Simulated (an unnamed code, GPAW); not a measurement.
## RbS3I (model structure): second-harmonic generation and kin

Aim: the second-order susceptibility of RbS3I (model structure), which has no centre of inversion. The cell was made here by substitution or stacking, whether or not such a phase is known. It was built so: All K replaced by Rb and O replaced by S in the R3m structure of KIO3. The cell is first relaxed with the unnamed code.

Program: GPAW 26.7.0. Level of theory: DFT, RPBE, plane-wave PAW (GPAW data sets), scalar-relativistic, independent-particle second-harmonic generation. Results are calculated unless marked as measured.

Most raw output is cut from this account.

### 1. Starting point

It takes space group R3m (No. 160, trigonal). The conventional cell has a = 7.755 Å, b = 7.755 Å, c = 9.694 Å, α = 90.00°, β = 90.00°, γ = 120.00°. I has 3 S at 2.19 Å and 7 Rb at 4.73 to 4.79 Å nearest. Nearest to Rb lie 12 S at 3.69 to 4.25 Å and 7 I at 4.73 to 4.79 Å. Nearest to S lie 1 I at 2.19 Å and 4 Rb at 3.69 to 4.25 Å. All K replaced by Rb and O replaced by S in the R3m structure of KIO3. Farther neighbours and most contacts between anions are not listed.

### 2. Relaxation

Spectra hang on bond lengths, so the cell is first brought to its minimum.

This step: DFT, RPBE, plane-wave PAW, default files, scalar-relativistic, relaxation (unnamed code).

input.yaml

```yaml
crystal:
  lattice:
    - [3.877722, 2.23880384, 3.23131267]
    - [-3.877722, 2.23880384, 3.23131267]
    - [0.0, -4.47760768, 3.23131267]
  atoms:
    - { symbol: I, position: [0.5, 0.5, 0.5] }
    - { symbol: Rb, position: [0.0093, 0.0093, 0.0093] }
    - { symbol: S, position: [0.1072, 0.5442, 0.5442] }
    - { symbol: S, position: [0.5442, 0.5442, 0.1072] }
    - { symbol: S, position: [0.5442, 0.1072, 0.5442] }
kpoints:
  mp_grid: { grid: [4, 4, 4] }
scf:
  occupations: { method: fermi_dirac, width: 0.05 }
hamiltonian:
  xc: rpbe
output:
  forces: true
  stress: true
relax:
  f_tol: 0.02
  max_steps: 50
  cell: {}
```

Run with:

```sh
$ dft run input.yaml --threads 1 --pin off --max-ram 4096MiB --backend cpu --events-out ev --progress --plain --runs-dir out
```

Elapsed: 73 s, on 1 thread of Arm Neoverse V2, shared host; peak memory 0.41 GiB.

Relaxation path:

| step | energy less that of the first step (eV) | largest force component (eV/Å) | pressure (GPa) | volume (Å³) |
| --- | --- | --- | --- | --- |
| 1 | 0.0000 | 2.6860 | 6.97 | 168.32 |
| 2 | -0.7191 | 0.1510 | 0.38 | 179.40 |
| 3 | -0.7859 | 0.2058 | 0.18 | 184.80 |
| 4 | -0.8398 | 0.0291 | 0.13 | 191.24 |
| 5 | -0.8727 | 0.0993 | 0.16 | 195.15 |
| 6 | -0.8895 | 0.1071 | 0.10 | 197.57 |
| 7 | -0.8919 | 0.0319 | 0.02 | 197.16 |
| 8 | -0.8922 | 0.0110 | -0.02 | 196.62 |
| 9* | -0.9122 | 0.0123 | 0.15 | 196.62 |
| 10 | -0.9241 | 0.0884 | 0.19 | 200.18 |
| 11 | -0.9323 | 0.0886 | 0.02 | 206.81 |
| 12 | -0.9333 | 0.0350 | 0.03 | 209.83 |
| 13 | -0.9334 | 0.0011 | 0.00 | 209.82 |
| 14* | -0.9340 | 0.0012 | 0.00 | 209.82 |

Relaxation steps marked * repeat the geometry before them on a plane-wave basis chosen anew for their cell, so energy and pressure can jump there.

Forces are held to the 6 operations that the run works with; a distortion that breaks them can't arise in this run.

| cell as run | before | after | change |
| --- | --- | --- | --- |
| a (Å) | 5.522 | 6.084 | +10.2 % |
| b (Å) | 5.522 | 6.084 | +10.2 % |
| c (Å) | 5.522 | 6.084 | +10.2 % |
| α (°) | 89.22 | 76.84 | -13.9 % |
| β (°) | 89.22 | 76.84 | -13.9 % |
| γ (°) | 89.22 | 76.84 | -13.9 % |
| volume (Å³/atom) | 33.66 | 41.96 | +24.7 % |

The atoms that moved most (Å, as changes of fractional coordinates times the final cell):

| atom | dx | dy | dz | length |
| --- | --- | --- | --- | --- |
| S4 | 0.000 | 0.271 | 0.180 | 0.325 |
| S5 | 0.234 | -0.135 | 0.180 | 0.325 |
| S3 | -0.234 | -0.135 | 0.180 | 0.325 |
| Rb2 | 0.000 | 0.000 | -0.277 | 0.277 |
| I1 | 0.000 | 0.000 | -0.262 | 0.262 |

The relaxed structure:

```
I Rb S
1.0
     3.78079    2.18284    4.23732
    -3.78079    2.18284    4.23732
     0.00000   -4.36568    4.23732
I Rb S
1 1 3
Direct
  0.47938 0.47938 0.47938
  0.98753 0.98753 0.98753
  0.08000 0.57899 0.57899
  0.57899 0.57899 0.08000
  0.57899 0.08000 0.57899
```

The relaxation ends with a largest force component of 0.0012 eV/Å and a pressure of 0.00 GPa.

### 3. Ground state

First the ground state: is it a metal or has it a gap?

This step: DFT, RPBE, plane-wave PAW (GPAW data sets), scalar-relativistic, ground state (GPAW 26.7.0).

gs.py

```python
from ase import Atoms
from ase.dft.bandgap import bandgap
from gpaw import GPAW, PW, FermiDirac

atoms = Atoms(['I', 'Rb', 'S', 'S', 'S'],
              cell=[[3.78079118, 2.18284081, 4.23731599],
                    [-3.78079118, 2.18284081, 4.23731599],
                    [0.00000000, -4.36568161, 4.23731599]],
              scaled_positions=[[0.47938464, 0.47938464, 0.47938464],
                                [0.98753239, 0.98753239, 0.98753239],
                                [0.08000068, 0.57899114, 0.57899114],
                                [0.57899114, 0.57899114, 0.08000068],
                                [0.57899114, 0.08000068, 0.57899114]],
              pbc=[True, True, True])
atoms.calc = GPAW(mode=PW(500), xc='RPBE', kpts={'size': (4, 4, 4), 'gamma': True},
                  occupations=FermiDirac(0.05), maxiter=150, txt='gs.txt')
print('energy (eV)', atoms.get_potential_energy())
print('Fermi level (eV)', atoms.calc.get_fermi_level())
print('valence electrons', atoms.calc.get_number_of_electrons())
print('gap (eV)', bandgap(atoms.calc, output=None)[0])
print('direct gap (eV)', bandgap(atoms.calc, direct=True, output=None)[0])
atoms.calc.write('gs.gpw')
```

Run with:

```sh
$ OMP_NUM_THREADS=1 python gs.py
```

Numbers from this step:

* energy: -13.32 eV
* Fermi energy: 1.194 eV
* gap on the k-mesh: 1.020 eV
* direct gap on the mesh: 1.020 eV
* electrons: 34

There is a gap, 1.02 eV on this mesh (points off the mesh can give less).

### 4. Momentum matrix elements

Second-order sums need momentum matrix elements between all pairs of bands on a mesh that isn't folded by the point group.

This step: DFT, RPBE, plane-wave PAW (GPAW data sets), scalar-relativistic, bands at fixed density, momentum matrix elements (GPAW 26.7.0).

nlo.py

```python
from ase.dft.bandgap import bandgap
from gpaw import GPAW, FermiDirac
from gpaw.nlopt.matrixel import make_nlodata

calc = GPAW('gs.gpw').fixed_density(kpts={'size': (4, 4, 4), 'gamma': True}, nbands=42, convergence={'bands': 36},
                                    occupations=FermiDirac(0.001), symmetry={'point_group': False, 'time_reversal': True}, txt='nlo.txt')
print('gap (eV)', bandgap(calc, output=None)[0])
print('direct gap (eV)', bandgap(calc, direct=True, output=None)[0])
print('top band over the Fermi level (eV)', min(calc.get_eigenvalues(kpt=k)[35] for k in range(len(calc.get_ibz_k_points()))) - calc.get_fermi_level())
calc.write('nlo.gpw', mode='all')
make_nlodata('nlo.gpw', ni=0, nf=36).write('mml.npz')
```

Run with:

```sh
$ OMP_NUM_THREADS=1 python nlo.py
```

### 5. Second-harmonic generation

χ(2) couples two photons to one and vanishes in a crystal with a centre of inversion.

This step: DFT, RPBE, plane-wave PAW (GPAW data sets), scalar-relativistic, independent-particle second-harmonic generation (GPAW 26.7.0).

shg.py

```python
import numpy as np
from gpaw.mpi import world
from gpaw.nlopt.basic import NLOData
from gpaw.nlopt.shg import get_shg

nlodata = NLOData.load('mml.npz', comm=world)
w = np.linspace(0.05, 6, 121)
for pol in ['xxy', 'xxz', 'zxx', 'zzz']:
    x = get_shg(nlodata, freqs=w, eta=0.1, pol=pol, eshift=0.5, gauge='lg', out_name=f'shg_{pol}.npy')
    np.savetxt(f'shg_{pol}.txt', np.c_[w, x[1].real * 1e12, x[1].imag * 1e12], fmt='%.5g', header='eV, Re and Im chi(2) in pm/V')
```

Run with:

```sh
$ OMP_NUM_THREADS=1 python shg.py
```

Numbers from this step:

- largest chi(2) component at low energy: 63.09 pm/V
- largest chi(2) at a resonance: 331.3 pm/V

Sum at mesh points, not converged in k. Table of |χ(2)(−2ω;ω,ω)| by pump photon energy:

| pump photon energy (eV) | xxy (pm/V) | xxz (pm/V) | zxx (pm/V) | zzz (pm/V) |
| --- | --- | --- | --- | --- |
| 0.5 | 73.2 | 47.0 | 18.0 | 19.9 |
| 1.0 | 133 | 94.2 | 98.4 | 36.9 |
| 1.5 | 231 | 38.0 | 18.9 | 61.8 |
| 2.0 | 250 | 37.7 | 3.40 | 67.4 |
| 2.5 | 164 | 69.4 | 38.0 | 43.4 |
| 3.0 | 137 | 57.0 | 97.7 | 60.5 |
| 3.5 | 226 | 68.5 | 69.4 | 96.9 |
| 4.0 | 51.7 | 43.8 | 183 | 41.4 |
| 4.5 | 44.3 | 17.3 | 119 | 26.1 |
| 5.0 | 30.2 | 6.78 | 55.5 | 25.0 |
| 5.5 | 19.3 | 4.27 | 15.7 | 3.59 |
| 6.0 | 24.8 | 4.36 | 26.9 | 14.4 |

### 6. Outcome

```json
{
  "largest chi(2) component at low energy (second-harmonic generation, xxy, scissors 0.5 eV)": "63.1 pm/V"
}
```

**Reading.** The largest component at low energy is 63.1 pm/V with a scissors shift of 0.5 eV; the highest resonance of the components run reaches 331 pm/V on the program's fine grid, a height that hangs on mesh and broadening. Heights and fine structure depend on the k-mesh and the broadening typed. These are independent-particle sums without local fields or excitons; the scissors shift is typed, and χ(2) falls as the gap grows. Far below the gap xxz and zxx should agree (Kleinman symmetry); they don't here, so these values are doubtful. Spin-orbit coupling is left out although heavy atoms are present. Second-order sums converge slowly in k, and this mesh is coarse, so single components can be off by a large factor. Besides steps told in other documents, this task had 2 runs with a known fault of program or setting; those not told in a step above aren't shown.

[Machine, clock and banner lines and Python warnings are left out of the logs.]

[Logs are printed without paths, hosts, clocks, repeated set-up lines and the standing remarks that a program may print on its own settings, such as how far it seeks lower states.]

[Hosts, paths, dates, database ids (printed as entryN), source tags and the programs' standing remarks are cut or masked in the printed files.]
